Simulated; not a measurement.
# Cs2NaYF6: unfolded bands, part 2 of 2

Wanted: the spectral function A(k,E) of Cs2NaYF6 along the parent's path. Spin–orbit coupling is left out of the bands unless a step names it.

DFT, LDA, plane-wave PAW, default files, scalar-relativistic (the session's first sound run).

So far, gap on the k-mesh (eV): step 2 (unfolding onto the small cell) 6.66.

The database entry behind the starting cell has ideal inner coordinates that were not refined, so it need not match the best structure at ambient conditions.

## (3) With PBEsol

This step: DFT, PBEsol, plane-wave PAW, default files, scalar-relativistic.

The run is repeated with PBEsol on the same cell, to see how much the levels hang on the functional.

input.yaml

```yaml
crystal:
  lattice:
    - [0.0, 4.5375, 4.5375]
    - [4.5375, 0.0, 4.5375]
    - [4.5375, 4.5375, 0.0]
  atoms:
    - { symbol: Cs, position: [0.75, 0.75, 0.75] }
    - { symbol: Cs, position: [0.25, 0.25, 0.25] }
    - { symbol: "Y", position: [0.0, 0.0, 0.0] }
    - { symbol: Na, position: [0.5, 0.5, 0.5] }
    - { symbol: F, position: [0.75, 0.75, 0.25] }
    - { symbol: F, position: [0.25, 0.25, 0.75] }
    - { symbol: F, position: [0.75, 0.25, 0.75] }
    - { symbol: F, position: [0.25, 0.75, 0.75] }
    - { symbol: F, position: [0.25, 0.75, 0.25] }
    - { symbol: F, position: [0.75, 0.25, 0.25] }
kpoints:
  mp_grid: { grid: [6, 6, 6] }
scf:
  occupations: { method: fermi_dirac, width: 0.02 }
  n_extra_bands: 11
hamiltonian:
  xc: pbesol
  pseudopotentials: { kind: paw }
output:
  forces: true
  stress: true
  eigenstates:
    kpoints:
      - [0.0, 0.0, 0.0]
      - [0.0625, 0.0, 0.0625]
      - [0.125, 0.0, 0.125]
      - [0.1875, 0.0, 0.1875]
      - [0.25, 0.0, 0.25]
      - [0.3125, 0.0, 0.3125]
      # [... 45 more points ...]
      - [-0.375, -0.375, 0.0]
      - [-0.4375, -0.4375, 0.0]
    e_range: [-7.0, 6.0]
    unfold: { supercell_matrix: [[0, 1, 1], [1, 0, 1], [1, 1, 0]] }
```

The run is started by

```sh
$ dft run input.yaml --threads 4 --pin off --max-ram 8192MiB --backend cpu --events-out ev --progress --plain --runs-dir out
```

Numbers of over 12 decimals in the logs are rounded to 6 here.

The program printed:

```text
[...]
Crystal: 10 atoms, lattice volume = 186.844 Å³
Basis set: ecut = 420 eV, 3695 PW (Γ), exchange–correlation on 90×90×90 points (8 copies of the dense FFT grid, shifted against one another)
Bands: 51, of which v1, the nominal top of the filled ones, is band 40 counted from 1 (39 counted from 0)
Symmetry: 48 space group operations
[...]
k-points: 16 of 216
[...]
SCF iter   1: F=—  HF=-21261.503355 eV  |F-HF|=—  |Δ(HF+E_count)|=         —  Δρ=1.19e-2  dr2=1.78e-1  ethr=1.77e-3  ⟨swp⟩=7.2  Hψ=3632  notcnv=0
[...]
SCF iter   6: F=-21261.456596 eV  HF=-21261.456596 eV  |F-HF|=7.48e-8  |Δ(HF+E_count)|=   3.35e-6  Δρ=6.03e-6  dr2=5.38e-8  ethr=1.25e-10  ⟨swp⟩=10.5  Hψ=3683  notcnv=0
SCF 1 converged in 6 iterations: F = -21261.456596 eV  dr2 = 5.38e-8
[...]
NSCF: frozen V_eff on 53 k-points
SCF converged after 6 iterations
Free energy (F): -21261.456596 eV
[...]
Internal energy: -21261.456596 eV  (E = F + TS)
E sigma→0 (E₀):  -21261.456596 eV
Fermi energy:    5.633449 eV
[...]
--- Forces (eV/Å), atoms counted from 1 ---
  atom   1  Cs     0.00000000    -0.00000000    -0.00000000
  atom   2  Cs     0.00000000    -0.00000000    -0.00000000
  atom   3  Y     -0.00000000     0.00000000    -0.00000000
  atom   4  Na     0.00000000    -0.00000000     0.00000000
  atom   5  F      0.00000000    -0.00000000     1.24901740
  atom   6  F      0.00000000     0.00000000    -1.24901740
  atom   7  F     -0.00000000     1.24901740    -0.00000000
  atom   8  F      1.24901740     0.00000000     0.00000000
  atom   9  F      0.00000000    -1.24901740     0.00000000
  atom  10  F     -1.24901740    -0.00000000    -0.00000000
  max |Σ_I F_I| component: 2.22e-16 eV/Å
--- Stress (GPa, compression-positive) ---
       -3.722414       0.000000      -0.000000
       -0.000000      -3.722414      -0.000000
        0.000000      -0.000000      -3.722414
  P = ⅓ Tr σ = -3.7224 GPa (-37.224 kbar)
--- Band table (eV; the first three rows and the last of 16) ---
  k-point 0: bands = [... 36 lower, 2.1436, 2.1872, 2.1872, 2.1872, 9.0047, 9.6071, 9.6071, 9.6071, ... 7 higher]
  k-point 1: bands = [... 36 lower, 2.1171, 2.1517, 2.1517, 2.1617, 9.3202, 9.6231, 9.6231, 9.6240, ... 7 higher]
  k-point 2: bands = [... 36 lower, 2.0601, 2.0863, 2.0863, 2.0925, 9.6552, 9.6552, 9.6741, 10.1077, ... 7 higher]
  k-point 15: bands = [... 36 lower, 1.9211, 1.9300, 2.0133, 2.1460, 9.7203, 9.7486, 9.7652, 10.9895, ... 7 higher]
```

Elapsed: 6.2 s, on 4 threads of Intel Xeon Platinum 8488C (Sapphire Rapids), shared host; peak memory 0.73 GiB; 23 s of CPU time.

Numbers from this step:

- free energy: -21261.4566 eV
- Fermi energy: 5.633 eV
- pressure: -3.722 GPa
- gap on the k-mesh: 6.818 eV

A(k,E), total over k along the path and E. Zero: valence-band maximum.

Ten even steps from '_' (0.0 eV⁻¹) to '@' (9.3 eV⁻¹), each cell a mean:
```
____::::::..........::::______--____::====..____::====......
--::__..________________::----______________________________
::::--::::::::::::::::--::::::--::::::......::::::......::::
::::____________________::::::______________________________
____________________________________________________________
____________________________________________________________
____________________________________________________________
____________________________________________________________
____________________________________________________________
____________________________________________________________
____________________________________________________________
____________________________________________________________
____________________________________________________________
____________________________________________________________
____________________________________________________________
______________________________________....__________..______
@@@@%%**######********##@@@@@@%%******++++****####**++++++**
++++**####**======++++**++++++++++++==========++##++==++==++
____......::--------::..______..::------------::..::--::----
______________......________________........______..........
____________________________________________________________
____________________________________________________________
```
Columns: k along the path (Å⁻¹) from 0 to 5.23 (not evenly spaced); rows upwards: E (eV) from -3.25 to 9.03.

Peaks of A(k,E) at the labelled points: for each region the eleven nearest the zero at most, each over 6 % of that point's highest, and the highest may be left out; weight and spread sum the levels within three half widths or 0.3 eV, so near peaks share levels. Peaks of the spectral function:

```tsv
point	weight on	E (eV)	A (1/eV)	weight near the peak	rms spread of levels (eV)
Γ	total	-0.69	19.19	2.975	0.017
Γ	total	-0.37	19.56	3.024	0.012
Γ	total	-0.05	18.86	2.995	0.001
Γ	total	6.83	6.165	0.982	0
Γ	total	7.43	11.49	1.818	0
Γ	total	8.13	12.5	1.952	0
X	total	-1.83	2.028	0.302	0
X	total	-1.23	4.977	0.727	0.012
X	total	-0.87	13.72	3.03	0.058
X	total	-0.75	8.928	4.291	0.144
X	total	-0.53	9.693	5.838	0.172
X	total	-0.31	18.83	4.951	0.103
X	total	7.57	7.099	1.415	0.029
X	total	8.61	6.628	1.065	0.011
M	total	-1.83	4.585	0.698	0
M	total	-1.33	8.571	2.273	0.045
M	total	-1.25	9.772	2.273	0.045
M	total	-0.77	12.29	2.709	0.107
M	total	-0.53	5.75	3.162	0.17
M	total	-0.17	12.65	3.31	0.103
M	total	-0.01	7.515	3	0.088
M	total	7.57	8.144	1.585	0.028
M	total	8.57	5.958	0.935	0.004
R	total	-1.83	6.204	0.987	0
R	total	-1.25	12.52	1.954	0
R	total	-0.51	19.18	3.026	0.024
R	total	0.01	19.02	3.005	0.002
R	total	7.43	7.433	1.182	0
R	total	8.83	18.52	2.957	0
```

Edge weights, by row:

```tsv
state (among the solved points)	E (eV)	k1	k2	k3	weight
valence top	0	0.5	0.5	0.5	1
conduction bottom	6.818	0	0	0	0.982
conduction bottom	6.818	0.5	0.5	0.5	0.018
```

The two runs compared:

```tsv
quantity	this run	base run	difference
gap on the k-mesh (eV)	6.8175	6.6564	0.161
```

One result that differs is the gap on the k-mesh, 6.82 eV against 6.66 eV.

At this level the gap is 6.82 eV on the k-mesh of the self-consistent run, which can miss the band edges. Forces of up to 1.25 eV/Å remain, so this geometry is not at rest at this level. At -3.7 GPa the cell is away from the equilibrium volume of this level: left free, it would shrink.

## (4) Results

| Item | Value |
| --- | --- |
| least gap of the main run, on its meshes and path | 6.66 eV |
| valence top among the solved points | 0.00 eV, weight 1.00 at (0.50, 0.50, 0.50) of the small cell's zone |
| conduction bottom among the solved points | 6.66 eV, weight 0.98 at (0.00, 0.00, 0.00) of the small cell's zone |
| weight of the stored levels near the edges (6 eV each way at most) held by levels of under half a state | 13 %, in 7.6 levels a point |
| strongest listed peak within 13 eV of the zero, at 1486.7 eV | 4.1 eV binding, mostly Cs 5p |
| strongest listed peak within 13 eV of the zero, at 21.2 eV | 0.4 eV binding, mostly F 2p |
| Y 4d centre of the filled part | -5.42 eV (1.4 states an atom) |

In words: In Cs2NaYF6, 71 % of the unfolded weight of the stored levels near the edges (6 eV each way at most) lies in levels of weight 0.8 or more, which follow one band of the small cell, and 13 % in levels under 0.5; close or degenerate levels can share a band's weight without a visible splitting, and the cell has a gap of 6.66 eV. At 21.2 eV the valence spectrum has its highest listed peaks within 10.8 eV at 0.4 eV (F 2p) and 4.1 eV (Cs 5p). At 1486.7 eV the valence spectrum has its highest listed peaks within 13 eV at 0.4 eV (F 2p) and 4.1 eV (Cs 5p). The shell named is the one with most of the intensity, cross sections included, not always the one with most states there. With PBEsol, the gap moves from 6.66 to 6.82 eV. Spin–orbit coupling is left out, which matters for the heavy atoms here. Semilocal Kohn–Sham gaps are too small. The cell isn't relaxed at this level (forces up to 1.29 eV/Å). The small cell is a construct: the lattice that results if the sites told apart by the superstructure are taken as alike. No such crystal need exist. Point labels of the unfolded spectra are those of the small cell's ideal zone; band tables of other cells use their own zones, and a strained cell shifts the points a little. In an ordered cell, fractional weights come from the new period, which folds the small cell's bands onto each other and mixes them.

[Logs are printed without paths, hosts, clocks, repeated set-up lines and the standing remarks that a program may print on its own settings, such as how far it seeks lower states.]

[Hosts, paths, dates, database ids (printed as entryN), source tags and the programs' standing remarks are cut or masked in the printed files.]

[Maps of the electrostatic potential energy from the program leave out the sawtooth potential of an applied field or a dipole correction, so their vacuum need not be flat; work functions include it.]
